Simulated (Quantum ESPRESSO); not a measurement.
## ErP (Fm-3m): the P K absorption edge

What does one-electron theory with a core hole give for the P K edge of ErP (Fm-3m)?

Main program and level: Quantum ESPRESSO 7.5; X-ray absorption near-edge structure, plane-wave PAW PBEsol, one-electron final states by a Lanczos continued fraction, without spin-orbit coupling.

### 1. Set-up

The structure is cubic, space group Fm-3m (No. 225). The conventional cell has a = 5.602 Å, b = 5.602 Å, c = 5.602 Å, α = 90.00°, β = 90.00°, γ = 90.00°. Nearest to Er lie 6 P at 2.80 Å. Nearest to P lie 6 Er at 2.80 Å. Farther neighbours are not listed.

Structure file:

```cif
data_structure
_symmetry_space_group_name_H-M 'P 1'
_symmetry_Int_Tables_number 1
_cell_length_a 3.9613
_cell_length_b 3.9613
_cell_length_c 3.9613
_cell_angle_alpha 60.000
_cell_angle_beta 60.000
_cell_angle_gamma 60.000
_cell_volume 43.95
loop_
_atom_site_label
_atom_site_type_symbol
_atom_site_fract_x
_atom_site_fract_y
_atom_site_fract_z
_atom_site_occupancy
Er1 Er 0.00000 0.00000 0.00000 1
P2 P 0.50000 0.50000 0.50000 1
```

### 2. The field without a hole

The ground state comes first: it tells whether the system has a gap, which decides how the excited electron is treated.

The PAW data sets are made with ld1.x, with reconstruction data.

Input file scf.in:

```
&control
   calculation='scf', prefix='x', pseudo_dir='../pp', outdir='tmp', tprnfor=.true.
/
&system
   ibrav=0, nat=2, ntyp=2, nbnd=12
   ecutwfc=40, ecutrho=300
   occupations='smearing', smearing='mv', degauss=0.015
/
&electrons
   conv_thr=2.0e-08, electron_maxstep=120
   mixing_beta=0.5
/
ATOMIC_SPECIES
Er 1.0 Er.pbesol-spdn-kjpaw.UPF
P3 1.0 P.pbesol-nl-kjpaw.UPF
CELL_PARAMETERS angstrom
  0.00000000 2.80102992 2.80102992
  2.80102992 0.00000000 2.80102992
  2.80102992 2.80102992 0.00000000
ATOMIC_POSITIONS crystal
Er   0.00000000 0.00000000 0.00000000
P3   0.50000000 0.50000000 0.50000000
K_POINTS automatic
8 8 8 0 0 0
```

On the command line:

```bash
> OMP_NUM_THREADS=1 mpirun --oversubscribe --bind-to none -np 4 pw.x -nk 4 -in scf.in > scf.out
```

The log of the run:

```text
     [... banner and references ...]
using ibrav=0 with symmetry is DISCOURAGED, use correct ibrav instead

     G-vector sticks info
     --------------------

     Using Slab Decomposition

     bravais-lattice index     =            0
     lattice parameter (alat)  =       7.4857  a.u.
     unit-cell volume          =     296.6059 (a.u.)^3
     number of atoms/cell      =            2
     number of atomic types    =            2
     number of electrons       =        16.00
     number of Kohn-Sham states=           12
     kinetic-energy cutoff     =      40.0000  Ry
     charge density cutoff     =     300.0000  Ry
     scf convergence threshold =      2.0E-08
     mixing beta               =       0.5000
     number of iterations used =            8  plain     mixing
     Exchange-correlation= SLA  PW   PSX  PSC
                           (   1   4  10   8   0   0   0)

     celldm(1)=   7.485686  celldm(2)=   0.000000  celldm(3)=   0.000000
     celldm(4)=   0.000000  celldm(5)=   0.000000  celldm(6)=   0.000000

     crystal axes: (cart. coord. in units of alat)
               a(1) = (   0.000000   0.707107   0.707107 )
               a(2) = (   0.707107   0.000000   0.707107 )
               a(3) = (   0.707107   0.707107   0.000000 )

     reciprocal axes: (cart. coord. in units 2 pi/alat)
               b(1) = ( -0.707107  0.707107  0.707107 )
               b(2) = (  0.707107 -0.707107  0.707107 )
               b(3) = (  0.707107  0.707107 -0.707107 )

     PseudoPot. #1 for Er:     Pseudo is Projector augmented-wave + core cor, Zval = 11.0

     ../pp/P.pbesol-nl-kjpaw.UPF
     Pseudo is Projector augmented-wave + core cor, Zval =  5.0
     Shape of augmentation charge: PSQ
     Using radial grid of 1147 points,  4 beta functions with:
                l(1) =   0
                l(2) =   0
                l(3) =   1
                l(4) =   1
     Q(r) pseudized with 0 coefficients

     atomic species   valence    mass     pseudopotential
     Er               11.00     1.00000     Er( 1.00)
     P3                5.00     1.00000     P ( 1.00)

     48 Sym. Ops., with inversion, found

   Cartesian axes

     site n.     atom                  positions (alat units)
         1        Er     tau(   1) = (   0.0000000   0.0000000   0.0000000  )
         2        P3     tau(   2) = (   0.7071068   0.7071068   0.7071068  )

     number of k points=    29  Marzari-Vanderbilt smearing, width (Ry)=  0.0150
                       cart. coord. in units 2pi/alat
        k(    1) = (   0.0000000   0.0000000   0.0000000), wk =   0.0039062
        k(    2) = (   0.0883883   0.0883883  -0.0883883), wk =   0.0312500
        k(    3) = (   0.1767767   0.1767767  -0.1767767), wk =   0.0312500
        k(    4) = (   0.2651650   0.2651650  -0.2651650), wk =   0.0312500
        k(    5) = (  -0.3535534  -0.3535534   0.3535534), wk =   0.0156250
[...]
k(   27) = (   0.0000000  -0.3535534   0.5303301), wk =   0.0937500
        k(   28) = (  -0.7071068   0.1767767  -0.0000000), wk =   0.0468750
        k(   29) = (  -0.7071068   0.3535534   0.0000000), wk =   0.0234375

     Dense  grid:    26133 G-vectors     FFT dimensions: (  45,  45,  45)

     Smooth grid:    10081 G-vectors     FFT dimensions: (  32,  32,  32)

     Initial potential from superposition of free atoms

     starting charge      15.9829, renormalised to      16.0000
     Starting wfcs are   17 randomized atomic wfcs
     Checking if some PAW data can be deallocated...

     per-process dynamical memory:    28.3 Mb

     Self-consistent Calculation

     iteration #  1     ecut=    40.00 Ry     beta= 0.50
     Davidson diagonalization with overlap
     ethr =  1.00E-02,  avg # of iterations =  3.2

     Threshold (ethr) on eigenvalues was too large:
     Diagonalizing with lowered threshold

     Davidson diagonalization with overlap
[...]
estimated scf accuracy    <       0.00000116 Ry

     iteration #  7     ecut=    40.00 Ry     beta= 0.50
     Davidson diagonalization with overlap
     ethr =  7.24E-09,  avg # of iterations =  2.7

     total energy              =    -664.79048426 Ry
     estimated scf accuracy    <       0.00000017 Ry

     iteration #  8     ecut=    40.00 Ry     beta= 0.50
     Davidson diagonalization with overlap
     ethr =  1.09E-09,  avg # of iterations =  2.0

     End of self-consistent calculation

          k = 0.0000 0.0000 0.0000 (  1243 PWs)   bands (ev):

   -40.3797 -14.1614 -14.1614 -14.1614  -0.8994  10.2488  10.2488  10.2488
    11.3531  11.3531  11.3531  12.1959

          k = 0.0884 0.0884-0.0884 (  1279 PWs)   bands (ev):

   -40.3785 -14.1979 -14.1651 -14.1651  -0.6853   8.9735   9.4786   9.4786
    11.6957  11.6957  11.7544  13.2151

          k = 0.1768 0.1768-0.1768 (  1278 PWs)   bands (ev):

   -40.3754 -14.2839 -14.1739 -14.1739  -0.1058   7.2018   8.5390   8.5390
    12.1158  12.4727  12.4727  15.0833

          k = 0.2652 0.2652-0.2652 (  1272 PWs)   bands (ev):

   -40.3723 -14.3675 -14.1826 -14.1826   0.6255   5.7543   7.9332   7.9332
    12.8209  13.6012  13.6012  15.9230

          k =-0.3536-0.3536 0.3536 (  1260 PWs)   bands (ev):

   -40.3709 -14.4014 -14.1862 -14.1862   1.0189   5.1292   7.7269   7.7269
    13.7537  14.4015  14.4015  14.5578

          k = 0.1768 0.0000 0.0000 (  1279 PWs)   bands (ev):

[...]
k = 0.2652 0.0884-0.0884 (  1282 PWs)   bands (ev):

[...]
k = 0.3536 0.1768-0.1768 (  1280 PWs)   bands (ev):

[...]
k =-0.2652-0.4419 0.4419 (  1260 PWs)   bands (ev):

[...]
k =-0.1768-0.3536 0.3536 (  1262 PWs)   bands (ev):

[...]
k =-0.0884-0.2652 0.2652 (  1277 PWs)   bands (ev):

[...]
k = 0.0000-0.1768 0.1768 (  1275 PWs)   bands (ev):

[...]
k = 0.3536 0.0000 0.0000 (  1283 PWs)   bands (ev):

[...]
k = 0.4419 0.0884-0.0884 (  1273 PWs)   bands (ev):

[...]
k =-0.1768-0.5303 0.5303 (  1264 PWs)   bands (ev):

[...]
k = 0.0000-0.3536 0.3536 (  1278 PWs)   bands (ev):

[...]
k = 0.5303-0.0000 0.0000 (  1266 PWs)   bands (ev):

[...]
k = 0.0000-0.5303 0.5303 (  1260 PWs)   bands (ev):

[...]
k =-0.7071 0.0000 0.0000 (  1266 PWs)   bands (ev):

[...]
k = 0.3536 0.1768 0.0000 (  1275 PWs)   bands (ev):

[...]
k =-0.1768-0.3536 0.5303 (  1264 PWs)   bands (ev):

[...]
k =-0.1768-0.5303 0.7071 (  1256 PWs)   bands (ev):

[...]
k =-0.0884-0.4419 0.6187 (  1263 PWs)   bands (ev):

[...]
k = 0.0000-0.3536 0.5303 (  1258 PWs)   bands (ev):

   -40.3689 -14.3257 -14.2868 -14.2164   0.7596   6.3659   7.4847   7.8999
    12.9332  12.9835  14.3234  15.0359

          k =-0.7071 0.1768-0.0000 (  1262 PWs)   bands (ev):

   -40.3681 -14.3434 -14.2589 -14.2452   0.5258   7.1266   8.0456   8.0772
    10.8311  13.6060  14.7369  14.9687

          k =-0.7071 0.3536 0.0000 (  1256 PWs)   bands (ev):

   -40.3681 -14.3013 -14.3013 -14.2490   0.6983   7.3105   7.4050   7.4050
    12.8819  12.8819  13.6781  15.3907

     the Fermi energy is     9.6717 ev

!    total energy              =    -664.79048428 Ry
     total all-electron energy =    -26847.666525 Ry
     estimated scf accuracy    <          9.4E-09 Ry
     smearing contrib. (-TS)   =       0.00007248 Ry
     internal energy E=F+TS    =    -664.79055675 Ry

     The total energy is F=E-TS. E is the sum of the following terms:
     one-electron contribution =     -11.91851762 Ry
     hartree contribution      =      13.28031138 Ry
     xc contribution           =     -61.51486100 Ry
     ewald contribution        =     -74.55448023 Ry
     one-center paw contrib.   =    -530.08300929 Ry

     convergence has been achieved in   8 iterations

     Forces acting on atoms (cartesian axes, Ry/au):

     atom    1 type  1   force =     0.00000000    0.00000000    0.00000000
     atom    2 type  2   force =    -0.00000000   -0.00000000    0.00000000

     Total force =     0.000000     Total SCF correction =     0.000000

     XML data file, charge density, pseudopotentials, collected wavefunctions

=------------------------------------------------------------------------------=
   JOB DONE.
=------------------------------------------------------------------------------=
```

Wall time 4 s (4 MPI ranks of Arm Neoverse V1, shared host); peak memory 0.08 GiB; 16 s of CPU time.

Absorbing atoms carry a label of their own (element plus a letter or digit), as the spectrum program needs them as separate species.

The mesh shows no gap, so the system is treated as a metal and the core electron is put at the Fermi level (neutral cell).

### 3. Spectrum without a core hole, P atom 2

Without a hole the spectrum is the empty density of states of the right symmetry on the absorber, weighted by matrix elements. It needs only the small cell and serves as the baseline.

The absorber has 6 Er at 2.80 Å (octahedral, site symmetry m-3m).

Input file xspectra.in:

```
&input_xspectra
   calculation='xanes_dipole', edge='K'
   prefix='x', outdir='tmp', xiabs=2, xe0=9.6717
   xonly_plot=.false., x_save_file='xanes.sav'
   xniter=3000, xcheck_conv=20, xerror=0.005
   xcoordcrys=.false., xepsilon(1)=1, xepsilon(2)=0, xepsilon(3)=0
/
&plot
   xnepoint=413, xemin=-10, xemax=45, terminator=.true., cut_occ_states=.true.
   xgamma=0.4
/
&pseudos
   filecore='../P.wfc'
/
&cut_occ
   cut_desmooth=0.1, cut_stepl=0.05, cut_stepu=0.05, cut_ierror=1e-5
/
9 9 9 0 0 0
```

On the command line:

```bash
> OMP_NUM_THREADS=1 mpirun --oversubscribe --bind-to none -np 4 xspectra.x -nk 4 -in xspectra.in > xspectra.out
```

The log of the run:

```text
     [... banner and references ...]
Reading input_file

     calculation: xanes_dipole

     xepsilon  [cartesian coordinates]:   1.000000   0.000000   0.000000

     xonly_plot: FALSE
        => complete calculation: Lanczos + spectrum plot

     filecore (core-wavefunction file): ../P.wfc

     main plot parameters:
        cut_occ_states: TRUE
        gamma_mode:  constant
        -> using xgamma [eV]:  0.40
        xemin [eV]: -10.00
        xemax [eV]:  45.00
        xnepoint:  413
        xe0 [eV]:   9.671700 (energy zero read in input file)

[...]
Results of STEP 1 successfully written in x_save_file
     x_save_file name:
     ->  xanes.sav
     x_save_file version:  2

     ... End STEP 1 ...

     ... Begin STEP 2 ...

     The spectrum is calculated using the following parameters:
        xe0 [eV]:    9.6717
        the occupied states are elimintate from the spectrum
        xemin [eV]: -10.00
        xemax [eV]:  45.00
        xnepoint:  413
        constant broadening parameter [eV]:    0.400
        Core level energy [eV]:  -2146.
         (from electron binding energy of neutral atoms in X-ray data booklet)

     Cross-section successfully written in xanes.dat

     ... End STEP 2 ...

                                END JOB XSpectra
```

Elapsed: 26 s, on 4 MPI ranks; peak memory 0.09 GiB; 1.8 min of CPU time.

The P K spectrum, P atom 2, no core hole (energy from the energy zero of the input (xe0, at the border of filled and empty states); intensity scaled to a mean of 1 over the first 20 eV; the points at xe0, where the cut of filled states can leave a spike, are interpolated):

```
E (eV)  intensity
  -2.0       0.04
  -1.5       0.05
  -1.0       0.06
  -0.5       0.10
   0.0       0.19
   0.5       0.27
   1.0       0.34
   1.5       0.40
   2.0       0.47
   2.5       0.54
   3.0       0.59
   3.5       0.62
   4.0       0.77
   4.5       0.88
   5.0       1.05
   5.5       1.15
   6.0       1.11
   6.5       1.00
   7.0       0.95
   7.5       0.83
   8.0       0.94
   8.5       0.92
   9.0       1.29
   9.5       2.27
  10.0       2.49
  10.5       2.11
  11.0       1.97
  11.5       1.52
  12.0       1.26
  12.5       1.00
  13.0       0.88
  13.5       1.00
  14.0       1.20
  14.5       1.22
  15.0       0.82
  15.5       0.75
  16.0       0.71
  16.5       0.83
  17.0       0.78
  17.5       0.73
  18.0       0.92
  18.5       1.03
  19.0       0.96
  19.5       0.96
  20.0       0.93
  20.5       0.89
  21.0       0.76
  21.5       0.61
  22.0       0.62
  22.5       0.73
  23.0       0.78
  23.5       0.86
  24.0       0.75
  24.5       0.74
  25.0       0.86
  25.5       0.80
  26.0       0.73
  26.5       0.88
  27.0       1.19
  27.5       1.46
  28.0       1.55
  28.5       1.61
  29.0       1.73
  29.5       1.67
  30.0       1.68
  30.5       1.22
  31.0       1.07
  31.5       0.96
  32.0       0.99
```

Main maxima below 24 eV (height): 5.6 eV (1.16), 9.9 eV (2.50), 14.3 eV (1.28), 16.7 eV (0.84), 18.3 eV (1.06) and 23.5 eV (0.86). A K edge sees empty p states on the absorber.

### 4. Another broadening

The final state's lifetime shortens with energy, so measured features broaden above the edge; the saved Lanczos coefficients are redrawn with a width that grows.

Input file xspectra_plot.in:

```
&input_xspectra
   calculation='xanes_dipole', edge='K'
   prefix='x', outdir='tmp', xiabs=2, xe0=9.6717
   xonly_plot=.true., x_save_file='xanes.sav'
   xniter=3000, xcheck_conv=20, xerror=0.005
   xcoordcrys=.false., xepsilon(1)=1, xepsilon(2)=0, xepsilon(3)=0
/
&plot
   xnepoint=413, xemin=-10, xemax=45, terminator=.true., cut_occ_states=.true.
   gamma_mode='variable', gamma_energy(1)=4, gamma_energy(2)=25, gamma_value(1)=0.3, gamma_value(2)=2.5
/
&pseudos
   filecore='../P.wfc'
/
&cut_occ
   cut_desmooth=0.1, cut_stepl=0.05, cut_stepu=0.05, cut_ierror=1e-5
/
9 9 9 0 0 0
```

On the command line:

```bash
> OMP_NUM_THREADS=1 xspectra.x -in xspectra_plot.in > xspectra_plot.out
```

The log of the run:

```text
     [... banner and references ...]
Reading input_file
     -------------------------------------------------------------------------

     calculation: xanes_dipole

     xonly_plot: TRUE
        => only the spectrum plot

     main plot parameters:
        cut_occ_states: TRUE
        gamma_mode:  variable
        -> first, constant up to point ( 4.00, 0.30) [eV]
        -> then, linear up to point (25.00, 2.50) [eV]
        -> finally, constant up to xemax
        xemin [eV]: -10.00
        xemax [eV]:  45.00
        xnepoint:  413
[...]
xemin [eV]: -10.00
        xemax [eV]:  45.00
        xnepoint:  413
        energy-dependent broadening parameter:
         -> first, constant up to point ( 4.00, 0.30) [eV]
         -> then, linear up to point (25.00, 2.50) [eV]
         -> finally, constant up to xemax
        Core level energy [eV]:  -2146.
         (from electron binding energy of neutral atoms in X-ray data booklet)

     Cross-section successfully written in xanes.dat

     -------------------------------------------------------------------------
                                END JOB XSpectra
     -------------------------------------------------------------------------
[key lines of the parts left out:]
Fermi level [eV]:   9.6615
```

Elapsed: 6.8 s, on 1 MPI rank; peak memory 0.08 GiB.

With a Lorentzian half width 0.3 eV up to 4 eV, rising linearly to 2.5 eV at 25 eV, the maxima are 2.8 eV (0.65), 5.6 eV (1.17) and 10.0 eV (1.95).

### 5. Reference energy of the supercell

The photon energy needs a difference of total energies, so the cell and mesh of the coming hole run are first run without a hole.

Input file scf.in:

```
&control
   calculation='scf', prefix='x', pseudo_dir='../pp', outdir='tmp', tprnfor=.true.
/
&system
   ibrav=0, nat=8, ntyp=2, nbnd=39
   ecutwfc=40, ecutrho=300
   occupations='smearing', smearing='mv', degauss=0.015
/
&electrons
   conv_thr=8.0e-08, electron_maxstep=120
   mixing_beta=0.5
/
ATOMIC_SPECIES
Er 1.0 Er.pbesol-spdn-kjpaw.UPF
P 1.0 P.pbesol-nl-kjpaw.UPF
CELL_PARAMETERS angstrom
  0.00000000 0.00000000 5.60205984
  5.60205984 0.00000000 0.00000000
  0.00000000 5.60205984 0.00000000
ATOMIC_POSITIONS crystal
Er   0.00000000 0.00000000 0.00000000
Er   0.00000000 0.50000000 0.50000000
Er   0.50000000 0.50000000 0.00000000
Er   0.50000000 0.00000000 0.50000000
P    0.50000000 0.50000000 0.50000000
P    0.50000000 0.00000000 0.00000000
P    0.00000000 0.00000000 0.50000000
P    0.00000000 0.50000000 0.00000000
K_POINTS automatic
5 5 5 0 0 0
```

On the command line:

```bash
> OMP_NUM_THREADS=1 mpirun --oversubscribe --bind-to none -np 4 pw.x -nk 4 -in scf.in > scf.out
```

The log of the run:

```text
     [... banner and references ...]
[banner, memory and clock lines left out]
Found identity + (  0.0000 -0.5000 -0.5000) symmetry
     This is a supercell, fractional translations are disabled
     using ibrav=0 with symmetry is DISCOURAGED, use correct ibrav instead

     G-vector sticks info

     bravais-lattice index     =            0
     lattice parameter (alat)  =      10.5864  a.u.
     unit-cell volume          =    1186.4237 (a.u.)^3
[...]
atom    1 type  1   force =     0.00000000    0.00000000    0.00000000
     atom    2 type  1   force =     0.00000000    0.00000000    0.00000000
     atom    3 type  1   force =     0.00000000    0.00000000    0.00000000
[...]
atom    7 type  2   force =     0.00000000    0.00000000    0.00000000
     atom    8 type  2   force =     0.00000000    0.00000000    0.00000000

     Total force =     0.000000     Total SCF correction =     0.000000

     XML data file, charge density, pseudopotentials, collected wavefunctions
[key lines of the parts left out:]
!    total energy              =   -2659.16475705 Ry
the Fermi energy is     9.7479 ev
convergence has been achieved in  10 iterations
```

The job ended after 23 s (4 MPI ranks; peak memory 0.2 GiB; 90 s of CPU time).

Reference energy: -1461124.486 eV with the cores included.

[end of part 1 of 4]

[Banner, clock and machine lines of the logs are left out without a mark of their own.]

[Logs are printed without paths, hosts, clocks, repeated set-up lines and the standing remarks that a program may print on its own settings, such as how far it seeks lower states.]

[Hosts, paths, dates, database ids (printed as entryN), source tags and the programs' standing remarks are cut or masked in the printed files.]

[Lists of maxima count a maximum above −3 eV only where it reaches 4 % of the highest in the window and stands out from its surroundings by 2 % of it (1.5 % where it reaches 55 %); shoulders and weaker maxima are passed over, and of the rest the first, up to two pre-edge ones and the few strongest are named.]
